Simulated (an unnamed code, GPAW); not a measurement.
## Energy-loss spectra of ZnBr2 (model structure) at finite momentum

What would EELS show for ZnBr2 (model structure) at finite q? The cell was made here by substitution or stacking, whether or not such a phase is known. The cell is first relaxed with the unnamed code.

Program: GPAW 26.7.0. Level of theory: DFT, PBE, plane-wave PAW (GPAW data sets), scalar-relativistic, RPA, finite momentum transfer. Results are calculated unless marked as measured.

### Step 1. The structure

The cell holds 3 atoms: 2 Br and 1 Zn. Cell: a = 4.068 Å, b = 4.068 Å, c = 29.665 Å, α = 90.0°, β = 90.0°, γ = 90.0°. All Cl replaced by Br in a single layer of ZnCl2. Vacuum lies along c. The height across the vacuum is the one that the program set for its solve, not the one typed.

### Step 2. Relaxation

Spectra hang on bond lengths, so the cell is first brought to its minimum.

This step: DFT, PBE, plane-wave PAW, default files, scalar-relativistic, relaxation (unnamed code).

Contents of input.yaml:

```yaml
crystal:
  lattice:
    - [4.06773006, 0.0, 0.0]
    - [0.0, 4.06773006, 0.0]
    - [0.0, 0.0, 18.6675]
  atoms:
    - { symbol: Br, position: [0.5, 0.0, 0.57854864] }
    - { symbol: Br, position: [0.0, 0.5, 0.42145136] }
    - { symbol: Zn, position: [0.0, 0.0, 0.5] }
  periodic: [true, true, false]
kpoints:
  mp_grid: { grid: [6, 6, 1] }
scf:
  occupations: { method: fermi_dirac, width: 0.05 }
hamiltonian:
  xc: pbe
output:
  forces: true
  stress: true
relax:
  f_tol: 0.02
  max_steps: 50
  cell: {}
```

Launch:

```console
$ dft run input.yaml --threads 1 --pin off --max-ram 4096MiB --backend cpu --events-out ev --progress --plain --runs-dir out
```

Numbers of over 12 decimals in the logs are rounded to 6 here.

The log of the run:

```text
[...]
--- Relaxed structure (5 steps of the walk, 5 accepted, 1 SCFs on fresh bases) ---
  F+E_penalty+E_count = -8888.09422023 eV   max|allowed force component| = 2.937e-4 eV/Å   (the final SCF, on the basis selected at the relaxed cell)
  cell:  # Å, volume = 454.0044 Å³
    - [3.912066, 0, 0]
    - [0, 3.912066, 0.0]
    - [0, 0.0, 29.665227]
  atoms:
    - { symbol: Br, position: [0.5, 0, 0.364574] }
    - { symbol: Br, position: [0, 0.5, 0.264698] }
    - { symbol: Zn, position: [0, 0, 0.314636] }
[key lines of the parts left out:]
SCF converged after 7 iterations
Free energy (F): -8888.094220 eV
Fermi energy:    -5.236292 eV
P = ½ c Tr σ = -0.0005 N/m
```

Elapsed: 42 s, on 1 thread of Arm Neoverse V1, shared host; peak memory 0.5 GiB.

With the open boundary the program solves in a cell lengthened to 29.7 Å along the normal; volumes below are of that cell.

The steps of the relaxation:

```
step  energy less that of the first step (eV)  largest force component (eV/Å)  volume (Å³)
   1                                   0.0000                          0.2797       490.85
   2                                  -0.0312                          0.0126       480.83
   3                                  -0.0440                          0.0810       468.06
   4                                  -0.0509                          0.0274       453.66
   5                                  -0.0511                          0.0003       454.00
  6*                                  -0.0495                          0.0003       454.00
```

Relaxation steps marked * repeat the geometry before them on a plane-wave basis chosen anew for their cell, so energy and pressure can jump there.

The run keeps the 8 symmetry operations that it works with, so distortions that break them were not tested.

```
cell as run  before  after  change
      a (Å)   4.068  3.912  -3.8 %
      b (Å)   4.068  3.912  -3.8 %
```

The atoms that moved most (Å, along periodic axes as changes of fractional coordinates times the final cell, across vacuum about the mean position):

```
atom     dx     dy      dz  length
 Br1  0.000  0.000   0.015   0.015
 Br2  0.000  0.000  -0.015   0.015
```

Final coordinates:

```
Br Zn
1.0
     3.91207    0.00000    0.00000
     0.00000    3.91207    0.00000
     0.00000    0.00000   29.66523
Br Zn
2 1
Direct
  0.50000 0.00000 0.36457
  0.00000 0.50000 0.26470
  0.00000 0.00000 0.31464
```

The relaxation ends with a largest force component of 2.9e-4 eV/Å.

### Step 3. Ground state

The self-consistent density comes first; it also tells whether there is a gap, which decides the occupations and the need for a Drude term.

This step: DFT, PBE, plane-wave PAW (GPAW data sets), scalar-relativistic, ground state (GPAW 26.7.0).

The cell differs from the one that the last finished run ended in (c 29.665 → 18.668 Å).

Contents of gs.py:

```python
from ase import Atoms
from ase.dft.bandgap import bandgap
from gpaw import GPAW, PW, FermiDirac

atoms = Atoms(['Br', 'Br', 'Zn'],
              cell=[[3.912066330800, 0.000000000000, 0.000000000000],
                    [0.000000000000, 3.912066330800, 0.000000000000],
                    [0.000000000000, 0.000000000000, 18.667500000000]],
              scaled_positions=[[0.500000000000, 0.000000000000, 0.579358906300],
                                [1.000000000000, 0.500000000000, 0.420641093700],
                                [0.000000000000, 1.000000000000, 0.500000000000]],
              pbc=[True, True, False])
atoms.calc = GPAW(mode=PW(500), xc='PBE', kpts={'size': (6, 6, 1), 'gamma': True},
                  occupations=FermiDirac(0.05), maxiter=150, txt='gs.txt')
print('energy (eV)', atoms.get_potential_energy())
print('Fermi level (eV)', atoms.calc.get_fermi_level())
print('valence electrons', atoms.calc.get_number_of_electrons())
print('gap (eV)', bandgap(atoms.calc, output=None)[0])
print('direct gap (eV)', bandgap(atoms.calc, direct=True, output=None)[0])
atoms.calc.write('gs.gpw')
```

Launch:

```console
$ OMP_NUM_THREADS=1 python gs.py
```

The log of the run:

```text
__  _  _
 | _ |_)|_||  |
 |__||  | ||/\| - 26.7.0

Versions:
  Python: 3.12.14
  ASE:    3.29.0
  Numpy:  2.5.5
  Scipy:  1.18.1
  Libxc:  7.0.0

Input parameters:
  mode=PW(ecut=500.0),
  kpts=MonkhorstPack(size=(6, 6, 1), gamma=True),
  maxiter=150,
  occupations=Occupations(name='fermi-dirac', width=0.05, fixmagmom=False),
  xc=XC(name='PBE')

Diagonalizing LCAO Hamiltonian
Converting LCAO to pw mode
   .---------.
[...]
|         15 |         1.936 |     0.000 |
|         16 |         2.013 |     0.000 |

Gap: 3.382 eV
Transition (v -> c):
  (s=0, k=6, n=12, [0.50, 0.00, 0.00]) -> (s=0, k=0, n=13, [0.00, 0.00, 0.00])
Direct/indirect transitions are different
Direct gap: 3.434 eV
Transition at: (s=0, k=0, n=12, [0.00, 0.00, 0.00])
vacuum-level: 2.307  # V

--- standard output ---
energy (eV) -7.122380
Fermi level (eV) -2.763434
valence electrons 26.0
gap (eV) 3.381758
direct gap (eV) 3.434230
[key lines of the parts left out:]
Converged in 10 steps
Free energy:      -7.122380
dipole moment: (-22.884205, -22.884205, -0.000029)  # |e|*Ang
```

This step gave:

```
energy                 : -7.122 eV
Fermi energy           : -2.763 eV
gap on the k-mesh      : 3.382 eV
direct gap on the mesh : 3.434 eV
electrons              : 26
```

There is a gap, 3.38 eV on this mesh (points off the mesh can give less).

### Step 4. Bands for the response

At the fixed density, many empty bands are solved on the mesh of the response, since the spectrum sums over them.

This step: DFT, PBE, plane-wave PAW (GPAW data sets), scalar-relativistic, bands at fixed density (GPAW 26.7.0).

Contents of nscf.py:

```python
from ase.dft.bandgap import bandgap
from gpaw import GPAW, FermiDirac

calc = GPAW('gs.gpw').fixed_density(kpts={'size': (14, 14, 1), 'gamma': True}, nbands=62, convergence={'bands': 56},
                                    occupations=FermiDirac(0.001), txt='nscf.txt')
print('gap (eV)', bandgap(calc, output=None)[0])
print('direct gap (eV)', bandgap(calc, direct=True, output=None)[0])
print('top band over the Fermi level (eV)', min(calc.get_eigenvalues(kpt=k)[55] for k in range(len(calc.get_ibz_k_points()))) - calc.get_fermi_level())
calc.write('full.gpw', mode='all')
```

Launch:

```console
$ OMP_NUM_THREADS=1 python nscf.py
```

The log of the run:

```text
Diagonalizing LCAO Hamiltonian
Converting LCAO to pw mode
convergence criteria:
- Maximum integral of absolute [eigenst]ate change: 4e-08 eV^2 / valence electron
maximum number of iterations: 150

SCF iterations
|iter     |      energy | eigst |  dens |
|iter:   1||             | +3.81 |       |
|iter:   2||             | +2.53 |       |
|iter:   3||             | +1.97 |       |
[...]
|iter:  13||             | -5.75 |       |
|iter:  14||             | -6.60 |       |
|iter:  15||             | -7.44c|       |
SCF steps: 15
  __  _  _
 | _ |_)|_||  |
 |__||  | ||/\| - 26.7.0

Versions:
  Python: 3.12.14
  ASE:    3.29.0
  Numpy:  2.5.5
  Scipy:  1.18.1
  Libxc:  7.0.0

Input parameters:
  mode=PW(ecut=500.0),
  convergence={'bands': 56},
  gpts=array([21, 21, 98]),
  kpts=MonkhorstPack(size=(14, 14, 1), gamma=True),
  maxiter=150,
  nbands=62,
  occupations=Occupations(name='fermi-dirac', width=0.001, fixmagmom=False),
  parallel={},
  xc=XC(name='PBE')

--- standard output ---
gap (eV) 3.381758
direct gap (eV) 3.434230
top band over the Fermi level (eV) 17.241490
```

### Step 5. Loss at finite momentum

At finite momentum transfer the loss function −Im 1/ε shows plasmons and single-particle transitions.

This step: DFT, PBE, plane-wave PAW (GPAW data sets), scalar-relativistic, RPA, finite momentum transfer (GPAW 26.7.0).

Contents of eels.py:

```python
import numpy as np
from gpaw.response.df import DielectricFunction

df = DielectricFunction('full.gpw', frequencies={'type': 'nonlinear', 'domega0': 0.03, 'omega2': 8},
                        ecut=60,
                        eta=0.15,
                        nbands=56,
                        truncation='2D',
                        txt='df.txt')
for i, q_c in enumerate([[0.0714285714, 0.0000000000, 0.0000000000], [0.2857142857, 0.0000000000, 0.0000000000], [0.5000000000, 0.0000000000, 0.0000000000]]):
    df.get_eels_spectrum(xc='RPA', q_c=np.array(q_c), filename=f'eels_{i}.csv')
```

Launch:

```console
$ OMP_NUM_THREADS=1 python eels.py
```

The log of the run:

```text
Using integrator: PointIntegrator
NonLinearFrequencyDescriptor(from 0.000 to 34.562 eV, 414 points)
Nonperiodic BCs:  [False False  True]
Using integrator: PointIntegrator
NonLinearFrequencyDescriptor(from 0.000 to 34.562 eV, 414 points)
Nonperiodic BCs:  [False False  True]

Calculating chi0 body with:
    Ground state adapter containing:
    Number of spins: 1
    Number of kpoints: 196
    Number of irreducible kpoints: 36
    Number of completely occupied states: 13
    Number of partially occupied states: 13

    Linear response parametrization:
    q_c: [0.0714285714, 0.0, 0.0]
    Number of frequency points: 414
    Planewave cutoff: 60.0
    Number of bands: 56
    Number of planewaves: 317
    Broadening (eta): 0.15

Integrating chi0 body.

Symmetries of q_c:
    Direct symmetries (Uq -> q): 2
    Indirect symmetries (TUq -> q): 2
In total 4 allowed symmetries.

112 groups of equivalent kpoints. 42.857143% reduction.

Integral kind: spectral function
```

This step gave:

| Quantity | Value |
| --- | --- |
| centre of weight of the strongest loss peak in the window | 11.38 eV |

The loss function −Im 1/ε(q,E) has structure finer than the step of the table below, so its rows give means over 0.5 eV, whole bins alone (the curve runs from 0 to 17.2 eV). Peaks (eV: height): q = 0.11 Å⁻¹ 5.82: 0.383, 7.85: 0.531, 10.81: 0.836; q = 0.46 Å⁻¹ 8.03: 0.228, 13.86: 0.408; q = 0.80 Å⁻¹ 7.79: 0.146, 14.87: 0.243.

The momentum lies along (1.00, 0.00, 0.00); shown as far as the bands summed reach, 17 eV; for a sheet the height is as the program scales it. The loss function −Im 1/ε(q,E) by energy loss; means over each step:

```
energy loss (eV)  q = 0.11 Å⁻¹  q = 0.46 Å⁻¹  q = 0.80 Å⁻¹
             0.5        9.2e-4        3.1e-4        2.0e-4
             1.0       0.00192        6.4e-4        4.1e-4
             1.5       0.00311       0.00101        6.4e-4
             2.0       0.00470       0.00145        9.1e-4
             2.5       0.00724       0.00201       0.00124
             3.0        0.0134       0.00286       0.00171
             3.5        0.0514       0.00464       0.00252
             4.0        0.0960        0.0134       0.00478
             4.5        0.0993        0.0320        0.0141
             5.0         0.168        0.0499        0.0298
             5.5         0.330        0.0481        0.0388
             6.0         0.289        0.0622        0.0411
             6.5         0.283         0.117        0.0556
             7.0         0.344         0.125        0.0691
             7.5         0.437         0.151         0.118
             8.0         0.491         0.215         0.136
             8.5         0.453         0.184         0.120
             9.0         0.474         0.177         0.120
             9.5         0.456         0.163         0.122
            10.0         0.617         0.212         0.139
            10.5         0.758         0.216         0.138
            11.0         0.791         0.255         0.147
            11.5         0.660         0.282         0.160
            12.0         0.616         0.314         0.169
            12.5         0.644         0.305         0.178
            13.0         0.606         0.342         0.198
            13.5         0.602         0.366         0.210
            14.0         0.516         0.400         0.218
            14.5         0.430         0.387         0.233
            15.0         0.382         0.381         0.235
            15.5         0.334         0.368         0.221
            16.0         0.305         0.347         0.227
            16.5         0.275         0.308         0.217
```

### Step 6. Summary of results

* centre of weight of the strongest loss peak in the window (loss at finite momentum, q = 0.12 per Å): 11.4 eV

In words: At q = 0.11 Å⁻¹ the loss function has distinct maxima near 7.8 eV, 8.7 eV, 10.8 eV and 12.5 eV. Heights and fine structure depend on the k-mesh and the broadening typed. The window ends at 17 eV, and stronger loss can lie above it. Excitons are missing, and the PBE gap sets the onset of loss too low as a rule. Besides steps told in other documents, this task had 1 run with a known fault of program or setting; those not told in a step above aren't shown.

[Machine, clock and banner lines and Python warnings are left out of the logs.]

[Logs are printed without paths, hosts, clocks, repeated set-up lines and the standing remarks that a program may print on its own settings, such as how far it seeks lower states.]

[Hosts, paths, dates, database ids (printed as entryN), source tags and the programs' standing remarks are cut or masked in the printed files.]
